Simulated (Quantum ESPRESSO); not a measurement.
**S L₃-edge XANES of CdS (Fm-3m)**

Aim: the near-edge shape at the S L₃ edge of CdS (Fm-3m), and what the core hole does to it.

Method: X-ray absorption near-edge structure, plane-wave PAW LDA, one-electron final states by a Lanczos continued fraction, in Quantum ESPRESSO 7.5.

## Step 1: Starting point

Symmetry: Fm-3m, No. 225, cubic system. Conventional cell: a = 5.506 Å, b = 5.506 Å, c = 5.506 Å, α = 90.00°, β = 90.00°, γ = 90.00°. Cd has 6 S at 2.75 Å nearest. Nearest to S lie 6 Cd at 2.75 Å. Farther neighbours and most contacts between anions are not listed.

Structure file:

```cif
data_structure
_symmetry_space_group_name_H-M 'P 1'
_symmetry_Int_Tables_number 1
_cell_length_a 3.8937
_cell_length_b 3.8937
_cell_length_c 3.8937
_cell_angle_alpha 60.000
_cell_angle_beta 60.000
_cell_angle_gamma 60.000
_cell_volume 41.74
loop_
_atom_site_label
_atom_site_type_symbol
_atom_site_fract_x
_atom_site_fract_y
_atom_site_fract_z
_atom_site_occupancy
Cd1 Cd 0.00000 0.00000 0.00000 1
S2 S 0.50000 0.50000 0.50000 1
```

## Step 2: Ground state of the crystal

A plain self-consistent run shows whether there is a gap, which decides the set-up of the core-hole run.

The PAW data sets are made with ld1.x, with reconstruction data.

Contents of scf.in:

```
&control
   calculation='scf', prefix='x', pseudo_dir='../pp', outdir='tmp', tprnfor=.true.
/
&system
   ibrav=0, nat=2, ntyp=2, nbnd=13
   ecutwfc=43, ecutrho=560
   occupations='smearing', smearing='mv', degauss=0.015
/
&electrons
   conv_thr=2.0e-08, electron_maxstep=120
   mixing_beta=0.5
/
ATOMIC_SPECIES
Cd 1.0 Cd.lda-n-kjpaw.UPF
S3 1.0 S.lda-n-kjpaw.UPF
CELL_PARAMETERS angstrom
  0.00000000 2.75324400 2.75324400
  2.75324400 0.00000000 2.75324400
  2.75324400 2.75324400 0.00000000
ATOMIC_POSITIONS crystal
Cd   0.00000000 0.00000000 0.00000000
S3   0.50000000 0.50000000 0.50000000
K_POINTS automatic
8 8 8 0 0 0
```

Command:

```sh
$ OMP_NUM_THREADS=1 mpirun --oversubscribe --bind-to none -np 4 pw.x -nk 4 -in scf.in > scf.out
```

Log:

```text
     [... banner and references ...]
using ibrav=0 with symmetry is DISCOURAGED, use correct ibrav instead

     G-vector sticks info
     --------------------

     Using Slab Decomposition

     bravais-lattice index     =            0
     lattice parameter (alat)  =       7.3580  a.u.
     unit-cell volume          =     281.6830 (a.u.)^3
     number of atoms/cell      =            2
     number of atomic types    =            2
     number of electrons       =        18.00
     number of Kohn-Sham states=           13
     kinetic-energy cutoff     =      43.0000  Ry
     charge density cutoff     =     560.0000  Ry
     scf convergence threshold =      2.0E-08
     mixing beta               =       0.5000
     number of iterations used =            8  plain     mixing
     Exchange-correlation= SLA  PZ   NOGX NOGC
                           (   1   1   0   0   0   0   0)

     celldm(1)=   7.357979  celldm(2)=   0.000000  celldm(3)=   0.000000
     celldm(4)=   0.000000  celldm(5)=   0.000000  celldm(6)=   0.000000

     crystal axes: (cart. coord. in units of alat)
               a(1) = (   0.000000   0.707107   0.707107 )
               a(2) = (   0.707107   0.000000   0.707107 )
               a(3) = (   0.707107   0.707107   0.000000 )

     reciprocal axes: (cart. coord. in units 2 pi/alat)
               b(1) = ( -0.707107  0.707107  0.707107 )
               b(2) = (  0.707107 -0.707107  0.707107 )
               b(3) = (  0.707107  0.707107 -0.707107 )

     PseudoPot. #1 for Cd:     Pseudo is Projector augmented-wave + core cor, Zval = 12.0

     ../pp/S.lda-n-kjpaw.UPF
     Pseudo is Projector augmented-wave + core cor, Zval =  6.0
     Shape of augmentation charge: PSQ
     Using radial grid of 1151 points,  6 beta functions with:
                l(1) =   0
                l(2) =   0
                l(3) =   1
                l(4) =   1
                l(5) =   2
                l(6) =   2
     Q(r) pseudized with 0 coefficients

     atomic species   valence    mass     pseudopotential
     Cd               12.00     1.00000     Cd( 1.00)
     S3                6.00     1.00000     S ( 1.00)

     48 Sym. Ops., with inversion, found

   Cartesian axes

     site n.     atom                  positions (alat units)
         1        Cd     tau(   1) = (   0.0000000   0.0000000   0.0000000  )
         2        S3     tau(   2) = (   0.7071068   0.7071068   0.7071068  )

     number of k points=    29  Marzari-Vanderbilt smearing, width (Ry)=  0.0150
                       cart. coord. in units 2pi/alat
        k(    1) = (   0.0000000   0.0000000   0.0000000), wk =   0.0039062
        k(    2) = (   0.0883883   0.0883883  -0.0883883), wk =   0.0312500
        k(    3) = (   0.1767767   0.1767767  -0.1767767), wk =   0.0312500
        k(    4) = (   0.2651650   0.2651650  -0.2651650), wk =   0.0312500
        k(    5) = (  -0.3535534  -0.3535534   0.3535534), wk =   0.0156250
[...]
k(   27) = (   0.0000000  -0.3535534   0.5303301), wk =   0.0937500
        k(   28) = (  -0.7071068   0.1767767  -0.0000000), wk =   0.0468750
        k(   29) = (  -0.7071068   0.3535534   0.0000000), wk =   0.0234375

     Dense  grid:    62847 G-vectors     FFT dimensions: (  60,  60,  60)

     Smooth grid:    10777 G-vectors     FFT dimensions: (  32,  32,  32)

     Initial potential from superposition of free atoms

     starting charge      17.9965, renormalised to      18.0000
     Starting wfcs are   13 randomized atomic wfcs
     Checking if some PAW data can be deallocated...

     per-process dynamical memory:    50.2 Mb

     Self-consistent Calculation

     iteration #  1     ecut=    43.00 Ry     beta= 0.50
     Davidson diagonalization with overlap
     ethr =  1.00E-02,  avg # of iterations =  5.1

     Threshold (ethr) on eigenvalues was too large:
     Diagonalizing with lowered threshold

[...]
iteration # 11     ecut=    43.00 Ry     beta= 0.50
     Davidson diagonalization with overlap
     ethr =  1.35E-10,  avg # of iterations =  1.4

     total energy              =    -435.56629911 Ry
     estimated scf accuracy    <       0.00000004 Ry

     iteration # 12     ecut=    43.00 Ry     beta= 0.50
     Davidson diagonalization with overlap
     ethr =  1.35E-10,  avg # of iterations =  2.0

     End of self-consistent calculation

          k = 0.0000 0.0000 0.0000 (  1363 PWs)   bands (ev):

    -5.1359  -0.0077  -0.0077  -0.0054  -0.0054  -0.0054   6.8181   6.8181
     6.8181   8.1103  16.6447  16.6447  16.6447

          k = 0.0884 0.0884-0.0884 (  1351 PWs)   bands (ev):

    -5.0042  -0.0531  -0.0531  -0.0196   0.0233   0.0233   5.5983   6.9133
     6.9133   9.3180  15.3949  16.2502  16.2502

          k = 0.1768 0.1768-0.1768 (  1345 PWs)   bands (ev):

    -4.6510  -0.1597  -0.1597  -0.0747   0.0943   0.0943   4.1197   7.1558
     7.1558  10.5929  14.1501  14.7956  14.7956

          k = 0.2652 0.2652-0.2652 (  1350 PWs)   bands (ev):

    -4.2265  -0.2619  -0.2619  -0.1842   0.1665   0.1665   3.0641   7.4253
     7.4253  10.9357  13.6645  13.6645  13.8851

          k =-0.3536-0.3536 0.3536 (  1350 PWs)   bands (ev):

    -4.0188  -0.3028  -0.3028  -0.2614   0.1969   0.1969   2.6841   7.5487
     7.5487  10.8557  13.2455  13.2455  13.9724

          k = 0.1768 0.0000 0.0000 (  1335 PWs)   bands (ev):

[...]
k = 0.2652 0.0884-0.0884 (  1344 PWs)   bands (ev):

[...]
k = 0.3536 0.1768-0.1768 (  1339 PWs)   bands (ev):

[...]
k =-0.2652-0.4419 0.4419 (  1344 PWs)   bands (ev):

[...]
k =-0.1768-0.3536 0.3536 (  1341 PWs)   bands (ev):

[...]
k =-0.0884-0.2652 0.2652 (  1346 PWs)   bands (ev):

[...]
k = 0.0000-0.1768 0.1768 (  1349 PWs)   bands (ev):

[...]
k = 0.3536 0.0000 0.0000 (  1331 PWs)   bands (ev):

[...]
k = 0.4419 0.0884-0.0884 (  1339 PWs)   bands (ev):

[...]
k =-0.1768-0.5303 0.5303 (  1340 PWs)   bands (ev):

[...]
k = 0.0000-0.3536 0.3536 (  1340 PWs)   bands (ev):

[...]
k = 0.5303-0.0000 0.0000 (  1339 PWs)   bands (ev):

[...]
k = 0.0000-0.5303 0.5303 (  1334 PWs)   bands (ev):

[...]
k =-0.7071 0.0000 0.0000 (  1338 PWs)   bands (ev):

[...]
k = 0.3536 0.1768 0.0000 (  1343 PWs)   bands (ev):

[...]
k =-0.1768-0.3536 0.5303 (  1356 PWs)   bands (ev):

[...]
k =-0.1768-0.5303 0.7071 (  1339 PWs)   bands (ev):

[...]
k =-0.0884-0.4419 0.6187 (  1342 PWs)   bands (ev):

[...]
k = 0.0000-0.3536 0.5303 (  1342 PWs)   bands (ev):

    -4.0860  -0.1881  -0.0539  -0.0063   0.2139   0.4615   3.6503   4.6305
     6.1881  10.9181  13.2005  14.9478  15.3645

          k =-0.7071 0.1768-0.0000 (  1334 PWs)   bands (ev):

    -4.1683  -0.1222  -0.0073   0.1680   0.2623   0.8081   3.6505   4.9101
     5.1105   8.9533  13.9167  16.2000  16.3770

          k =-0.7071 0.3536 0.0000 (  1348 PWs)   bands (ev):

    -4.0918  -0.1427  -0.0032  -0.0032   0.2621   0.7312   4.3706   4.3706
     4.6273  10.7274  13.9861  15.0334  15.0334

     the Fermi energy is     7.6586 ev

!    total energy              =    -435.56629912 Ry
     total all-electron energy =    -11975.399583 Ry
     estimated scf accuracy    <          3.0E-09 Ry
     smearing contrib. (-TS)   =       0.00042735 Ry
     internal energy E=F+TS    =    -435.56672647 Ry

     The total energy is F=E-TS. E is the sum of the following terms:
     one-electron contribution =     -20.44953395 Ry
     hartree contribution      =      26.38980982 Ry
     xc contribution           =     -27.62959682 Ry
     ewald contribution        =     -94.38976620 Ry
     one-center paw contrib.   =    -319.48763931 Ry

     convergence has been achieved in  12 iterations

     Forces acting on atoms (cartesian axes, Ry/au):

     atom    1 type  1   force =    -0.00000000   -0.00000000    0.00000000
     atom    2 type  2   force =     0.00000000    0.00000000   -0.00000000

     Total force =     0.000000     Total SCF correction =     0.000000

     XML data file, charge density, pseudopotentials, collected wavefunctions

=------------------------------------------------------------------------------=
   JOB DONE.
=------------------------------------------------------------------------------=
```

The job ended after 5.6 s (4 MPI ranks of Intel Xeon 6975P-C (Granite Rapids), shared host; peak memory 0.13 GiB; 22 s of CPU time).

Absorbing atoms carry a label of their own (element plus a letter or digit), as the spectrum program needs them as separate species.

On this mesh the highest filled and lowest empty levels lie 0.56 eV apart, but the smearing tails reach them, so the set-up went on as for a metal, with the excited electron kept in a neutral cell.

## Step 3: Spectrum without a core hole, S atom 2

This cheap baseline ignores the attraction of the hole: it shows the absorber's empty states as they are in the ground state.

The absorber has 6 Cd at 2.75 Å (octahedral, site symmetry m-3m).

Contents of xspectra.in:

```
&input_xspectra
   calculation='xanes_dipole', edge='L3'
   prefix='x', outdir='tmp', xiabs=2, xe0=7.6586
   xonly_plot=.false., x_save_file='xanes.sav'
   xniter=3000, xcheck_conv=20, xerror=0.005
   xcoordcrys=.false., xepsilon(1)=1, xepsilon(2)=0, xepsilon(3)=0
/
&plot
   xnepoint=413, xemin=-10, xemax=45, terminator=.true., cut_occ_states=.true.
   xgamma=0.4
/
&pseudos
   filecore='../S.wfc'
/
&cut_occ
   cut_desmooth=0.1, cut_stepl=0.05, cut_stepu=0.05, cut_ierror=1e-5
/
9 9 9 0 0 0
```

Command:

```sh
$ OMP_NUM_THREADS=1 mpirun --oversubscribe --bind-to none -np 4 xspectra.x -nk 4 -in xspectra.in > xspectra.out
```

Log:

```text
     [... banner and references ...]
Reading input_file

     calculation: xanes_dipole

     xepsilon  [cartesian coordinates]:   1.000000   0.000000   0.000000

     xonly_plot: FALSE
        => complete calculation: Lanczos + spectrum plot

     filecore (core-wavefunction file): ../S.wfc

     main plot parameters:
        cut_occ_states: TRUE
        gamma_mode:  constant
        -> using xgamma [eV]:  0.40
        xemin [eV]: -10.00
        xemax [eV]:  45.00
        xnepoint:  413
        xe0 [eV]:   7.658600 (energy zero read in input file)

[...]
Results of STEP 1 successfully written in x_save_file
     x_save_file name:
     ->  xanes.sav
     x_save_file version:  2

     ... End STEP 1 ...

     ... Begin STEP 2 ...

     The spectrum is calculated using the following parameters:
        xe0 [eV]:    7.6586
        the occupied states are elimintate from the spectrum
        xemin [eV]: -10.00
        xemax [eV]:  45.00
        xnepoint:  413
        constant broadening parameter [eV]:    0.400
        Core level energy [eV]:  -162.5
         (from electron binding energy of neutral atoms in X-ray data booklet)

     Cross-section successfully written in xanes.dat

     ... End STEP 2 ...

                                END JOB XSpectra
```

The job ended after 51 s (4 MPI ranks; peak memory 0.15 GiB).

The S L₃ spectrum, S atom 2, no core hole (energy from the energy zero of the input (xe0, at the border of filled and empty states); intensity scaled to a mean of 1 over the first 20 eV; the points at xe0, where the cut of filled states can leave a spike, are interpolated):

```
E (eV)  intensity
  -2.0       0.05
  -1.5       0.06
  -1.0       0.08
  -0.5       0.13
   0.0       0.24
   0.5       0.38
   1.0       0.62
   1.5       0.73
   2.0       0.99
   2.5       1.42
   3.0       1.51
   3.5       1.61
   4.0       0.97
   4.5       0.72
   5.0       0.68
   5.5       0.64
   6.0       0.87
   6.5       0.94
   7.0       1.03
   7.5       0.95
   8.0       0.65
   8.5       0.50
   9.0       0.46
   9.5       0.50
  10.0       0.65
  10.5       0.76
  11.0       0.92
  11.5       0.99
  12.0       0.92
  12.5       0.88
  13.0       0.89
  13.5       0.97
  14.0       1.01
  14.5       1.06
  15.0       1.22
  15.5       1.43
  16.0       1.54
  16.5       1.44
  17.0       1.28
  17.5       1.14
  18.0       1.27
  18.5       1.54
  19.0       1.83
  19.5       1.47
  20.0       1.22
  20.5       1.48
  21.0       1.67
  21.5       1.50
  22.0       1.24
  22.5       1.13
  23.0       1.25
  23.5       1.54
  24.0       1.58
  24.5       1.65
  25.0       1.49
  25.5       1.33
  26.0       1.46
  26.5       1.65
  27.0       1.91
  27.5       2.07
  28.0       2.17
  28.5       2.08
  29.0       2.00
  29.5       1.86
  30.0       2.05
  30.5       1.79
  31.0       1.59
  31.5       1.65
  32.0       1.60
```

Main maxima below 24 eV (height): 3.5 eV (1.61), 15.8 eV (1.59), 16.7 eV (1.47), 19.0 eV (1.84), 21.1 eV (1.68) and 23.8 eV (1.64). At an L edge the dipole rule allows s and d final states: the first features are the absorber's empty s states, and d weight takes over some eV higher.

## Step 4: Another broadening

The final state's lifetime shortens with energy, so measured features broaden above the edge; the saved Lanczos coefficients are redrawn with a width that grows.

Contents of xspectra_plot.in:

```
&input_xspectra
   calculation='xanes_dipole', edge='L3'
   prefix='x', outdir='tmp', xiabs=2, xe0=7.6586
   xonly_plot=.true., x_save_file='xanes.sav'
   xniter=3000, xcheck_conv=20, xerror=0.005
   xcoordcrys=.false., xepsilon(1)=1, xepsilon(2)=0, xepsilon(3)=0
/
&plot
   xnepoint=413, xemin=-10, xemax=45, terminator=.true., cut_occ_states=.true.
   gamma_mode='variable', gamma_energy(1)=4, gamma_energy(2)=25, gamma_value(1)=0.3, gamma_value(2)=2.5
/
&pseudos
   filecore='../S.wfc'
/
&cut_occ
   cut_desmooth=0.1, cut_stepl=0.05, cut_stepu=0.05, cut_ierror=1e-5
/
9 9 9 0 0 0
```

Command:

```sh
$ OMP_NUM_THREADS=1 xspectra.x -in xspectra_plot.in > xspectra_plot.out
```

Log:

```text
     [... banner and references ...]
Reading input_file
     -------------------------------------------------------------------------

     calculation: xanes_dipole

     xonly_plot: TRUE
        => only the spectrum plot

     main plot parameters:
        cut_occ_states: TRUE
        gamma_mode:  variable
        -> first, constant up to point ( 4.00, 0.30) [eV]
        -> then, linear up to point (25.00, 2.50) [eV]
        -> finally, constant up to xemax
        xemin [eV]: -10.00
        xemax [eV]:  45.00
        xnepoint:  413
[...]
xemin [eV]: -10.00
        xemax [eV]:  45.00
        xnepoint:  413
        energy-dependent broadening parameter:
         -> first, constant up to point ( 4.00, 0.30) [eV]
         -> then, linear up to point (25.00, 2.50) [eV]
         -> finally, constant up to xemax
        Core level energy [eV]:  -162.5
         (from electron binding energy of neutral atoms in X-ray data booklet)

     Cross-section successfully written in xanes.dat

     -------------------------------------------------------------------------
                                END JOB XSpectra
     -------------------------------------------------------------------------
[key lines of the parts left out:]
Fermi level [eV]:   7.5487
```

Wall time 17 s (1 MPI rank); peak memory 0.18 GiB.

With a Lorentzian half width 0.3 eV up to 4 eV, rising linearly to 2.5 eV at 25 eV, the maxima are 2.5 eV (1.58), 2.9 eV (1.64), 3.6 eV (1.86), 4.7 eV (0.74) and 7.1 eV (0.97).

## Step 5: Reference energy of the supercell

The photon energy needs a difference of total energies, so the cell and mesh of the coming hole run are first run without a hole.

Contents of scf.in:

```
&control
   calculation='scf', prefix='x', pseudo_dir='../pp', outdir='tmp', tprnfor=.true.
/
&system
   ibrav=0, nat=8, ntyp=2, nbnd=44
   ecutwfc=43, ecutrho=560
   occupations='smearing', smearing='mv', degauss=0.015
/
&electrons
   conv_thr=8.0e-08, electron_maxstep=120
   mixing_beta=0.5
/
ATOMIC_SPECIES
Cd 1.0 Cd.lda-n-kjpaw.UPF
S 1.0 S.lda-n-kjpaw.UPF
CELL_PARAMETERS angstrom
  0.00000000 0.00000000 5.50648800
  5.50648800 0.00000000 0.00000000
  0.00000000 5.50648800 0.00000000
ATOMIC_POSITIONS crystal
Cd   0.00000000 0.00000000 0.00000000
Cd   0.00000000 0.50000000 0.50000000
Cd   0.50000000 0.50000000 0.00000000
Cd   0.50000000 0.00000000 0.50000000
S    0.50000000 0.50000000 0.50000000
S    0.50000000 0.00000000 0.00000000
S    0.00000000 0.00000000 0.50000000
S    0.00000000 0.50000000 0.00000000
K_POINTS automatic
5 5 5 0 0 0
```

Command:

```sh
$ OMP_NUM_THREADS=1 mpirun --oversubscribe --bind-to none -np 4 pw.x -nk 4 -in scf.in > scf.out
```

Log:

```text
     [... banner and references ...]
[banner, memory and clock lines left out]
Found identity + (  0.0000 -0.5000 -0.5000) symmetry
     This is a supercell, fractional translations are disabled
     using ibrav=0 with symmetry is DISCOURAGED, use correct ibrav instead

     G-vector sticks info

     bravais-lattice index     =            0
     lattice parameter (alat)  =      10.4058  a.u.
     unit-cell volume          =    1126.7322 (a.u.)^3
[...]
atom    1 type  1   force =     0.00000000    0.00000000    0.00000000
     atom    2 type  1   force =     0.00000000    0.00000000    0.00000000
     atom    3 type  1   force =     0.00000000    0.00000000    0.00000000
[...]
atom    7 type  2   force =     0.00000000    0.00000000    0.00000000
     atom    8 type  2   force =     0.00000000    0.00000000    0.00000000

     Total force =     0.000000     Total SCF correction =     0.000000

     XML data file, charge density, pseudopotentials, collected wavefunctions
[key lines of the parts left out:]
!    total energy              =   -1742.26592918 Ry
the Fermi energy is     7.6788 ev
convergence has been achieved in  10 iterations
```

It took 21 s on 4 MPI ranks; peak memory 0.35 GiB.

Reference energy: -651734.457 eV with the cores included.

(Continued in part 2 of 3.)

[Banner, clock and machine lines of the logs are left out without a mark of their own.]

[Logs are printed without paths, hosts, clocks, repeated set-up lines and the standing remarks that a program may print on its own settings, such as how far it seeks lower states.]

[Hosts, paths, dates, database ids (printed as entryN), source tags and the programs' standing remarks are cut or masked in the printed files.]

[Lists of maxima count a maximum above −3 eV only where it reaches 4 % of the highest in the window and stands out from its surroundings by 2 % of it (1.5 % where it reaches 55 %); shoulders and weaker maxima are passed over, and of the rest the first, up to two pre-edge ones and the few strongest are named.]
